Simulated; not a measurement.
# Ac (Actinium, Fm-3m): phonons at finite temperature

Wanted: self-consistent phonon frequencies, thermal pressure and a stability verdict for Actinium.

Calculated with an electronic-structure code; DFT PBE, scalar-relativistic, plane waves, norm-conserving pseudopotentials (unnamed code's own file for Ac).

## (1) The structure

It takes space group Fm-3m (No. 225, cubic). The conventional cell has a = 5.311 Å, b = 5.311 Å, c = 5.311 Å, α = 90.00°, β = 90.00°, γ = 90.00°. Nearest to Ac lie 12 Ac at 3.76 Å.

## (2) A first coarse run

Before spending time, one coarse run tells the gap and the pressure of the starting cell.

File input.yaml:

```yaml
crystal:
  lattice:
    - [0.0, 2.6555, 2.6555]
    - [2.6555, 0.0, 2.6555]
    - [2.6555, 2.6555, 0.0]
  atoms:
    - { symbol: Ac, position: [0.0, 0.0, 0.0] }
kpoints:
  mp_grid: { grid: [6, 6, 6] }
hamiltonian:
  xc: pbe
  pseudopotentials: { kind: nc, accuracy: standard }
scf:
  occupations: { method: gaussian, width: 0.1 }
  lower_state_search: "off"
output:
  forces: true
  stress: true
  eigenvalues: true
```

Run with:

```sh
dft run input.yaml --threads 18 --pin off --max-ram 92160MiB --backend cuda --events-out ev --progress --plain --runs-dir out --max-vram 78GiB
```

Numbers of over 12 decimals in the logs are rounded to 6 here.

The log of the run:

```text
Engine: dft, aarch64-unknown-linux-gnu
Pseudopotentials: kind: nc
Pseudopotential: Ac, nc, valence charge 21, recommended cutoff 850 eV (normal), Ac.nc.paw
Functional definition: PBE
  parameter kappa = 0.804
  parameter beta = 0.066725
  exchange = pbe_x(kappa = kappa, mu = beta*pi^2/3)
  correlation = pbe_c(beta = beta)
device memory: the entry about to start is reckoned to put 0.9 GiB on a device that reports 170.3 GiB free (of which the cap on the GPU budget leaves the run 78.0 GiB)
GPU FFT provider: cuFFT
GPU libraries: cuBLAS 13.8.1, cuFFT 12.4.0, cuSOLVER 12.3.2
GPU matrix products: emulated (plane waves: as basis.precision tells), large ones in fixed point in workspaces of 1.00 GiB
Crystal: 1 atoms, lattice volume = 37.451 Å³
Basis set: ecut = 850 eV, 2085 PW (Γ), exchange–correlation on 72×72×72 points (8 copies of the dense FFT grid, shifted against one another)
Bands: 15, of which v1, the nominal top of the filled ones, is band 11 counted from 1 (10 counted from 0)
Symmetry: 48 space group operations
Space group: Fm-3m (ITA 225), of the structure as read, at distance tolerance 3.3e-5 Å
k-points: 16 of 216
Non-local potential: Ac, projectors of the file, l = 0: 2, l = 1: 2, l = 2: 2, l = 3: 2
Initial density: superposition of atomic densities (chi_scale 0.1, normalization cell)
Initial wavefunctions: pseudopotential atomic-orbital guess
GPU buffer pool allocated for 46656 grid points (all kernels)
GPU transforms: local potential and band sums: pruned to the plane-wave sphere, on 36×36×36
Functional: x = pbe(κ = 0.804, μ = 0.219515), c = pbe(β = 0.066725)
SCF iter   1: F=—  HF=-4226.823584 eV  |F-HF|=—  |Δ(HF+E_count)|=         —  Δρ=1.24e-2  dr2=7.77e-2  ethr=3.10e-3  ⟨swp⟩=11.7  Hψ=2320  notcnv=0
preconditioner: auto → none  [insulator: Δε(μ)=0.166 eV  Ē_g=13.052 eV  σ=0.100 eV  W_gap=0.61  n_scr=14 (ndim 8)  ℏωp=18.2 eV  f_vac=0.000  D(μ)=1.33/eV (n_scr^D=14)  ε∞_Penn≈2.9]
SCF iter   2: F=—  HF=-4226.793164 eV  |F-HF|=—  |Δ(HF+E_count)|=   3.04e-2  Δρ=4.26e-3  dr2=5.59e-3  ethr=3.70e-4  ⟨swp⟩=4.1  Hψ=679  notcnv=0
SCF iter   3: F=—  HF=-4226.792258 eV  |F-HF|=—  |Δ(HF+E_count)|=   9.06e-4  Δρ=1.03e-3  dr2=2.29e-4  ethr=2.66e-5  ⟨swp⟩=2.0  Hψ=318  notcnv=0
SCF iter   4: F=—  HF=-4226.792157 eV  |F-HF|=—  |Δ(HF+E_count)|=   1.01e-4  Δρ=9.54e-5  dr2=1.36e-6  ethr=1.09e-6  ⟨swp⟩=2.5  Hψ=368  notcnv=0
SCF iter   5: F=—  HF=-4226.792588 eV  |F-HF|=—  |Δ(HF+E_count)|=   4.31e-4  Δρ=2.06e-5  dr2=4.96e-8  ethr=4.76e-10  ⟨swp⟩=13.3  Hψ=2250  notcnv=0
SCF iter   6: F=-4226.792588 eV  HF=-4226.792588 eV  |F-HF|=1.46e-10  |Δ(HF+E_count)|=   7.50e-9  Δρ=2.77e-6  dr2=5.28e-10  ethr=2.36e-10  ⟨swp⟩=4.0  Hψ=964  notcnv=0
SCF 1 converged in 6 iterations: F = -4226.792588 eV  dr2 = 5.28e-10
SCF converged after 6 iterations
Free energy (F): -4226.792588 eV
Harris-Foulkes:  -4226.792588 eV  (|F-HF|=1.46e-10)
Internal energy: -4226.785888 eV  (E = F + TS)
E sigma→0 (E₀):  -4226.789238 eV
Entropy (-TS):   -0.006700 eV (-6.700 meV/atom)
Fermi energy:    15.978352 eV
--- Per-component energies (eV) ---
  E_band       = -569.658175
  E_kinetic    = 1529.311931
  E_local      = -3055.260185  (includes V_loc(G=0)·N_el)
  E_nonlocal   = -436.581104
  E_hartree    = 933.882735
  E_xc         = -457.130858
  E_vxc        = -474.894180  (∫ρ·V_xc dr)
  E_ewald      = -2741.008407
  E_smearing   = -0.006700  (= −TS)
  E_closure    = 0.000000  (closes the sum)
  Σ components = -4226.792588   (vs F -4226.792588, Δ=0.00e0)
--- Forces (eV/Å), atoms counted from 1 ---
  atom   1  Ac     0.00000000    -0.00000000     0.00000000
  max |Σ_I F_I| component: 3.27e-25 eV/Å
--- Stress (GPa, compression-positive) ---
        7.116992      -0.000000      -0.000000
       -0.000000       7.116992       0.000000
       -0.000000       0.000000       7.116992
  P = ⅓ Tr σ = 7.1170 GPa (71.170 kbar)
--- Band table (eV; the first three rows and the last of 16) ---
  k-point 0: bands = [... 7 lower, 2.0138, 2.0138, 11.7957, 17.7804, 17.7804, 17.7804, 18.4909, 20.1911]
  k-point 1: bands = [... 7 lower, 1.9410, 1.9410, 12.7882, 16.7261, 18.0019, 18.0019, 19.4884, 19.5130]
  k-point 2: bands = [... 7 lower, 1.8004, 1.8004, 13.7314, 17.5981, 17.7380, 17.7380, 18.8620, 19.9365]
  k-point 15: bands = [... 7 lower, 0.8756, 1.1739, 14.5742, 15.5127, 18.2531, 18.6259, 20.6572, 20.7468]
```

Wall time 0.76 s (1 × NVIDIA GB200 with 18 threads of Arm Neoverse V2, shared host); peak memory 0.97 GiB; 1 s of CPU time.

This step gave:

```yaml
pressure: 7.117 GPa
volume_per_atom: 37.45 Å³/atom
gap_on_the_k_mesh: 0 eV
```

The start is under 7.1 GPa at this level and looks like a metal on this mesh.

## (3) The given cell once more, occupations Gaussian, smearing width 0.1 eV

The cell is kept at the size of the database entry and symmetry fixes every atom, so there is nothing to relax; the run only refines mesh or occupations.

Edit input.yaml of step 2 so:

```diff
@@ -8,3 +8,3 @@
 kpoints:
-  mp_grid: { grid: [6, 6, 6] }
+  mp_grid: { grid: [14, 14, 14] }
 hamiltonian:
```

The mesh is denser.

The log of the run:

```text
[...]
GPU FFT provider: cuFFT
GPU libraries: cuBLAS 13.8.1, cuFFT 12.4.0, cuSOLVER 12.3.2
[...]
Crystal: 1 atoms, lattice volume = 37.451 Å³
Basis set: ecut = 850 eV, 2085 PW (Γ), exchange–correlation on 72×72×72 points (8 copies of the dense FFT grid, shifted against one another)
Bands: 15, of which v1, the nominal top of the filled ones, is band 11 counted from 1 (10 counted from 0)
Symmetry: 48 space group operations
[...]
k-points: 104 of 2744
[...]
GPU buffer pool allocated for 46656 grid points (all kernels)
[...]
SCF iter   1: F=—  HF=-4226.821369 eV  |F-HF|=—  |Δ(HF+E_count)|=         —  Δρ=1.21e-2  dr2=7.72e-2  ethr=3.10e-3  ⟨swp⟩=13.3  Hψ=16505  notcnv=0
[...]
SCF iter   6: F=-4226.788622 eV  HF=-4226.788622 eV  |F-HF|=5.88e-9  |Δ(HF+E_count)|=   1.44e-7  Δρ=7.85e-6  dr2=1.39e-8  ethr=4.76e-10  ⟨swp⟩=8.9  Hψ=13622  notcnv=0
SCF 1 converged in 6 iterations: F = -4226.788622 eV  dr2 = 1.39e-8
SCF converged after 6 iterations
Free energy (F): -4226.788622 eV
[...]
Internal energy: -4226.776664 eV  (E = F + TS)
E sigma→0 (E₀):  -4226.782643 eV
Entropy (-TS):   -0.011958 eV (-11.958 meV/atom)
Fermi energy:    16.090543 eV
[...]
--- Stress (GPa, compression-positive) ---
        6.233310       0.000000      -0.000000
        0.000000       6.233310       0.000000
        0.000000      -0.000000       6.233310
  P = ⅓ Tr σ = 6.2333 GPa (62.333 kbar)
--- Band table (eV; the first three rows and the last of 104) ---
  k-point 0: bands = [... 7 lower, 1.9976, 1.9976, 11.7964, 17.7688, 17.7688, 17.7688, 18.4704, 20.1819]
  k-point 1: bands = [... 7 lower, 1.9830, 1.9830, 12.0103, 17.3111, 17.8275, 17.8275, 19.0077, 19.9297]
  k-point 2: bands = [... 7 lower, 1.9426, 1.9426, 12.5655, 16.8148, 17.9566, 17.9566, 19.4984, 19.5815]
  k-point 103: bands = [... 7 lower, 0.6808, 1.1456, 15.0275, 16.1837, 17.3878, 17.9681, 20.6949, 20.7306]
```

Wall time 0.96 s (1 × NVIDIA GB200 with 18 threads); peak memory 0.95 GiB; 1.9 s of CPU time.

Numbers from this step:

```
pressure : 6.233 GPa
```

The static pressure at this volume is 6.2 GPa, so this functional's own equilibrium cell is larger.

## (4) Single point at the given cell, occupations Methfessel-Paxton, smearing width 0.2 eV

The cell is kept at the size of the database entry and symmetry fixes every atom, so there is nothing to relax; the run only refines mesh or occupations.

Edit input.yaml of step 3 so:

```diff
@@ -13,3 +13,3 @@
 scf:
-  occupations: { method: gaussian, width: 0.1 }
+  occupations: { method: methfessel_paxton, width: 0.2 }
   lower_state_search: "off"
```

The log of the run:

```text
[...]
GPU FFT provider: cuFFT
GPU libraries: cuBLAS 13.8.1, cuFFT 12.4.0, cuSOLVER 12.3.2
[...]
Crystal: 1 atoms, lattice volume = 37.451 Å³
Basis set: ecut = 850 eV, 2085 PW (Γ), exchange–correlation on 72×72×72 points (8 copies of the dense FFT grid, shifted against one another)
Bands: 15, of which v1, the nominal top of the filled ones, is band 11 counted from 1 (10 counted from 0)
Symmetry: 48 space group operations
[...]
k-points: 104 of 2744
[...]
GPU buffer pool allocated for 46656 grid points (all kernels)
[...]
SCF iter   1: F=—  HF=-4226.818455 eV  |F-HF|=—  |Δ(HF+E_count)|=         —  Δρ=1.21e-2  dr2=7.72e-2  ethr=3.10e-3  ⟨swp⟩=12.7  Hψ=15769  notcnv=0
[...]
SCF iter   6: F=-4226.785548 eV  HF=-4226.785548 eV  |F-HF|=8.31e-10  |Δ(HF+E_count)|=   5.05e-8  S|Δr|=    0.00e0  Δρ=7.33e-6  dr2=1.50e-8  ethr=4.76e-10  ⟨swp⟩=10.0  Hψ=14296  notcnv=0
SCF 1 converged in 6 iterations: F = -4226.785548 eV  dr2 = 1.50e-8
SCF converged after 6 iterations
Stability not checked: this state was not tested for a lower state beside it, because cold or Methfessel-Paxton smearing, or corrected tetrahedra, fill the levels in a way that the test cannot read (fill_not_monotonic; see scf.lower_state_search)
Free energy (F): -4226.785548 eV
[...]
Internal energy: -4226.779201 eV  (E = F + TS)
E sigma→0 (E₀):  -4226.783961 eV
Entropy (-TS):   -0.006347 eV (-6.347 meV/atom)
Fermi energy:    16.092875 eV
[...]
--- Stress (GPa, compression-positive) ---
        6.235071      -0.000000       0.000000
        0.000000       6.235071       0.000000
       -0.000000      -0.000000       6.235071
  P = ⅓ Tr σ = 6.2351 GPa (62.351 kbar)
--- Band table (eV; the first three rows and the last of 104) ---
  k-point 0: bands = [... 7 lower, 1.9973, 1.9973, 11.7964, 17.7687, 17.7687, 17.7687, 18.4702, 20.1818]
  k-point 1: bands = [... 7 lower, 1.9827, 1.9827, 12.0104, 17.3110, 17.8274, 17.8274, 19.0074, 19.9295]
  k-point 2: bands = [... 7 lower, 1.9424, 1.9424, 12.5655, 16.8146, 17.9565, 17.9565, 19.4982, 19.5814]
  k-point 103: bands = [... 7 lower, 0.6805, 1.1453, 15.0276, 16.1835, 17.3876, 17.9681, 20.6947, 20.7303]
```

It took 1.2 s on 1 × NVIDIA GB200 with 18 threads; peak memory 0.9 GiB; 2 s of CPU time.

This step gave:

```
pressure : 6.235 GPa
```

The static pressure at this volume is 6.2 GPa, so this functional's own equilibrium cell is larger.

(Part 1 of 2 ends here.)

[Logs are printed without paths, hosts, clocks, repeated set-up lines and the standing remarks that a program may print on its own settings, such as how far it seeks lower states.]

[Hosts, paths, dates, database ids (printed as entryN), source tags and the programs' standing remarks are cut or masked in the printed files.]

[A step with changed settings may run another functional than the one named; its input shows which.]

[Pressures of single members of a volume series are the stress at the run's cutoff; with an incomplete basis they can lie off −dE/dV of the same runs, and they are not shown converged.]
